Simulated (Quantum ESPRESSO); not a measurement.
# Collinear magnetic orders of LiVS2 with Quantum ESPRESSO

Wanted: the moments of LiVS2 and the energy of each order that was tried.

Program: Quantum ESPRESSO 7.5. Level of theory: PBE with U = 3.2 eV on V d (ortho-atomic projectors); plane waves with GBRV 1.5 PBE potentials, no spin-orbit coupling. Results are calculated unless marked as measured.

This is a report of a sequence of runs, with most program output left out.

## (1) Set-up

The structure is trigonal, space group P-3m1 (No. 164). The conventional cell has a = 3.380 Å, b = 3.380 Å, c = 6.138 Å, α = 90.00°, β = 90.00°, γ = 120.00°. Nearest to Li lie 6 S at 2.54 Å. V has 6 S at 2.43 Å nearest. S has 3 V at 2.43 Å and 3 Li at 2.54 Å nearest. Farther neighbours and most contacts between anions are not listed.

The cell comes from the Crystallography Open Database.

## (2) Run 1, typed as ferro +

The signs are those of the starting moments on the seeded atoms, the atoms that are given a moment.

pw.in reads:

```
&CONTROL
  calculation = 'scf'
  prefix = 'pwscf'
  outdir = './tmp'
  pseudo_dir = './pseudo'
  disk_io = 'nowf'
/
&SYSTEM
  ibrav = 0
  celldm(1) = 8
  nat = 4
  ntyp = 3
  ecutwfc = 40
  ecutrho = 280
  nbnd = 23
  occupations = 'smearing'
  smearing = 'fd'
  degauss = 0.00367493
  nspin = 2
  starting_magnetization(1) = 0
  starting_magnetization(2) = 0.1538
  starting_magnetization(3) = 0
/
&ELECTRONS
  conv_thr = 8d-09
  electron_maxstep = 150
  mixing_beta = 0.3
/
ATOMIC_SPECIES
Li      6.9400 li_pbe_v1.4.uspp.F.UPF
V      50.9415 v_pbe_v1.4.uspp.F.UPF
S      32.0600 s_pbe_v1.4.uspp.F.UPF
CELL_PARAMETERS alat
   0.7984801523841    0.0000000000000    0.0000000000000
  -0.3992400761920    0.6915040963793    0.0000000000000
   0.0000000000000    0.0000000000000    1.4499159906957
ATOMIC_POSITIONS crystal
Li      0.0000000000    0.0000000000    0.5000000000
V       0.0000000000    0.0000000000    0.0000000000
S       0.3333333333    0.6666666667    0.2350000000
S       0.6666666667    0.3333333333    0.7650000000
K_POINTS automatic
8 8 4 0 0 0
HUBBARD {ortho-atomic}
U V-3d 3.2000
```

Started as:

```console
$ OMP_NUM_THREADS=1 mpirun -n 4 pw.x -nk 4 -in pw.in > pw.out
```

Elapsed: 1.7 min, on 4 MPI ranks of AMD EPYC 7R43, shared host; peak memory 0.46 GiB.

Residual by cycle:

cycle, log10 residual and a bar from the least value:
```
        1        1.3 ##############################
       15       -2.1 
       28       -1.4 #######
       42       -1.8 ###
       55       -1.3 #######
       69       -0.6 #############
       82       -0.8 ###########
       96       -1.9 ##
      109       -0.9 ###########
      123       -0.4 ###############
      136       -1.7 ###
      150       -1.7 ###
```

After 150 cycles the residual stands at 0.019, against 0.036 at cycle 76 and a least value of 0.0052. The cap of 150 cycles in the input ended the loop.

## (3) Run 2 (antiferro q=(0,1/2,0) +−)

The cell is doubled to 8 atoms to hold this order. The wavevector q is in fractions of the reciprocal vectors of the crystal's primitive cell, as the cells of these inputs are built from it; moments change sign between cells as cos(2π q·R).

pw.in reads:

```
&CONTROL
  calculation = 'scf'
  prefix = 'pwscf'
  outdir = './tmp'
  pseudo_dir = './pseudo'
  disk_io = 'nowf'
/
&SYSTEM
  ibrav = 0
  celldm(1) = 8
  nat = 8
  ntyp = 4
  ecutwfc = 40
  ecutrho = 280
  nbnd = 39
  occupations = 'smearing'
  smearing = 'fd'
  degauss = 0.00367493
  nspin = 2
  starting_magnetization(1) = 0
  starting_magnetization(2) = 0.1538
  starting_magnetization(3) = -0.1538
  starting_magnetization(4) = 0
/
&ELECTRONS
  conv_thr = 1.6d-08
  electron_maxstep = 150
  mixing_beta = 0.3
/
ATOMIC_SPECIES
Li      6.9400 li_pbe_v1.4.uspp.F.UPF
V1     50.9415 v_pbe_v1.4.uspp.F.UPF
V2     50.9415 v_pbe_v1.4.uspp.F.UPF
S      32.0600 s_pbe_v1.4.uspp.F.UPF
CELL_PARAMETERS alat
   0.7984801523841    0.0000000000000    0.0000000000000
  -0.7984801523841    1.3830081927586    0.0000000000000
   0.0000000000000    0.0000000000000    1.4499159906957
ATOMIC_POSITIONS crystal
Li      0.0000000000    0.0000000000    0.5000000000
Li      0.0000000000    0.5000000000    0.5000000000
V1      0.0000000000    0.0000000000    0.0000000000
V2      0.0000000000    0.5000000000    0.0000000000
S       0.3333333333    0.3333333334    0.2350000000
S       0.3333333333    0.8333333333    0.2350000000
S       0.6666666667    0.1666666666    0.7650000000
S       0.6666666667    0.6666666666    0.7650000000
K_POINTS automatic
8 4 4 0 0 0
HUBBARD {ortho-atomic}
U V1-3d 3.2000
U V2-3d 3.2000
```

Elapsed: 2.2 min, on 4 MPI ranks; peak memory 0.91 GiB.

Spin moment in the atom's sphere by atom:

| atom | spin moment in the atom's sphere (μB) |
| --- | --- |
| Li1 | 0.00 |
| Li2 | 0.00 |
| V3 | 1.73 |
| V4 | -1.73 |
| S5 | 0.02 |
| S6 | -0.02 |
| S7 | -0.02 |
| S8 | 0.02 |

Numbers from this step:

| Item | Value |
| --- | --- |
| smearing term TS | 4.60e-5 eV |
| magnetization | 0 μB |
| absolute magnetization | 4.418 μB |
| final state | antiferromagnetic |

## (4) Start 3: antiferro q=(0,0,1/2) +−

The cell is doubled to 8 atoms to hold this order.

pw.in reads:

```
&CONTROL
  calculation = 'scf'
  prefix = 'pwscf'
  outdir = './tmp'
  pseudo_dir = './pseudo'
  disk_io = 'nowf'
/
&SYSTEM
  ibrav = 0
  celldm(1) = 8
  nat = 8
  ntyp = 4
  ecutwfc = 40
  ecutrho = 280
  nbnd = 39
  occupations = 'smearing'
  smearing = 'fd'
  degauss = 0.00367493
  nspin = 2
  starting_magnetization(1) = 0
  starting_magnetization(2) = 0.1538
  starting_magnetization(3) = -0.1538
  starting_magnetization(4) = 0
/
&ELECTRONS
  conv_thr = 1.6d-08
  electron_maxstep = 150
  mixing_beta = 0.3
/
ATOMIC_SPECIES
Li      6.9400 li_pbe_v1.4.uspp.F.UPF
V1     50.9415 v_pbe_v1.4.uspp.F.UPF
V2     50.9415 v_pbe_v1.4.uspp.F.UPF
S      32.0600 s_pbe_v1.4.uspp.F.UPF
CELL_PARAMETERS alat
   0.7984801523841    0.0000000000000    0.0000000000000
  -0.3992400761920    0.6915040963793    0.0000000000000
   0.0000000000000    0.0000000000000    2.8998319813914
ATOMIC_POSITIONS crystal
Li      0.0000000000    0.0000000000    0.2500000000
Li      0.0000000000    0.0000000000    0.7500000000
V1      0.0000000000    0.0000000000    0.0000000000
V2      0.0000000000    0.0000000000    0.5000000000
S       0.3333333333    0.6666666667    0.1175000000
S       0.3333333333    0.6666666667    0.6175000000
S       0.6666666667    0.3333333333    0.3825000000
S       0.6666666667    0.3333333333    0.8825000000
K_POINTS automatic
8 8 2 0 0 0
HUBBARD {ortho-atomic}
U V1-3d 3.2000
U V2-3d 3.2000
```

Run time: 4.8 min. Hardware: 4 MPI ranks; peak memory 0.77 GiB.

Residual by cycle:

cycle, log10 residual and a bar from the least value:
```
        1        1.6 ##############################
       15       -1.0 #########
       28       -1.8 ###
       42       -0.4 ##############
       55        0.1 ##################
       69       -1.0 ##########
       82       -0.3 ###############
       96       -0.2 ###############
      109       -1.8 ###
      123       -1.2 ########
      136       -2.1 
      150       -1.1 ########
```

The run stopped without converging, so none of its numbers is a property of the system.

After 150 cycles the residual stands at 0.081, against 0.78 at cycle 76 and a least value of 0.0070. The cap of 150 cycles in the input ended the loop.

## (5) Run 4 (no spin polarisation)

pw.in reads:

```
&CONTROL
  calculation = 'scf'
  prefix = 'pwscf'
  outdir = './tmp'
  pseudo_dir = './pseudo'
  disk_io = 'nowf'
/
&SYSTEM
  ibrav = 0
  celldm(1) = 8
  nat = 4
  ntyp = 3
  ecutwfc = 40
  ecutrho = 280
  nbnd = 22
  occupations = 'smearing'
  smearing = 'fd'
  degauss = 0.00367493
/
&ELECTRONS
  conv_thr = 8d-09
  electron_maxstep = 150
  mixing_beta = 0.3
/
ATOMIC_SPECIES
Li      6.9400 li_pbe_v1.4.uspp.F.UPF
V      50.9415 v_pbe_v1.4.uspp.F.UPF
S      32.0600 s_pbe_v1.4.uspp.F.UPF
CELL_PARAMETERS alat
   0.7984801523841    0.0000000000000    0.0000000000000
  -0.3992400761920    0.6915040963793    0.0000000000000
   0.0000000000000    0.0000000000000    1.4499159906957
ATOMIC_POSITIONS crystal
Li      0.0000000000    0.0000000000    0.5000000000
V       0.0000000000    0.0000000000    0.0000000000
S       0.3333333333    0.6666666667    0.2350000000
S       0.6666666667    0.3333333333    0.7650000000
K_POINTS automatic
8 8 4 0 0 0
HUBBARD {ortho-atomic}
U V-3d 3.2000
```

Elapsed: 8.6 s, on 4 MPI ranks; peak memory 0.4 GiB; 33 s of CPU time.

Read from the output:

| Item | Value |
| --- | --- |
| smearing term TS | 0.01767 eV |
| final state | non-magnetic (no spin polarisation) |

## (6) Energies of the orders

An order is kept where moments of 0.15 μB or more survive with the typed signs; meshes match where a doubled cell samples the same k points as the first cell.

Orders:

| start | final state | typed order kept | energy over the lowest (meV a seeded atom) | largest site moment (μB) | net moment (μB a cell of the first run) | mesh matched | CPU time (s) |
| --- | --- | --- | --- | --- | --- | --- | --- |
| antiferro q=(0,1/2,0) +- | antiferromagnetic | yes | 0 | 1.728 | 0 | yes | 520.3 |
| no spin polarisation | non-magnetic | - | 1433 | 0 | 0 | yes | 33.18 |

## (7) Occupations of the corrected shells in the lowest state

Occupations of the Hubbard shells:

| block | type | shell | spin | electrons | occupation numbers |
| --- | --- | --- | --- | --- | --- |
| 3 | V1 | 3d | up | 2.831 | 0.158 0.361 0.378 0.958 0.977 |
| 3 | V1 | 3d | down | 0.7814 | 0.069 0.070 0.087 0.269 0.286 |
| 4 | V2 | 3d | up | 0.7814 | 0.069 0.070 0.087 0.269 0.286 |
| 4 | V2 | 3d | down | 2.831 | 0.157 0.361 0.378 0.958 0.977 |

## (8) What came out

| Property | Result |
| --- | --- |
| lowest state found | antiferromagnetic (from antiferro q=(0,1/2,0) +-) |
| largest site moment | 1.73 μB |
| state without moments (under the same U) | 1433 meV a seeded atom higher |

What this shows: Under a U the spinless run pays the Hubbard penalty of a partly filled shell, so its energy overstates what forming the moments gains. This is the lowest of 2 collinear or spinless starts, no proof of the ground state. 2 further starts did not converge. In another run degenerate orbitals of a corrected shell are partly filled, so under the U its energy may be too high.

[Logs and program files are shortened in this print: banners, set-up blocks, solver, clock and traceback lines can be left out without a mark of their own.]

[Logs are printed without paths, hosts, clocks, repeated set-up lines and the standing remarks that a program may print on its own settings, such as how far it seeks lower states.]

[Hosts, paths, dates, database ids (printed as entryN), source tags and the programs' standing remarks are cut or masked in the printed files.]

[Where a cell is said to come from a database of computed structures, the database is the Materials Project.]
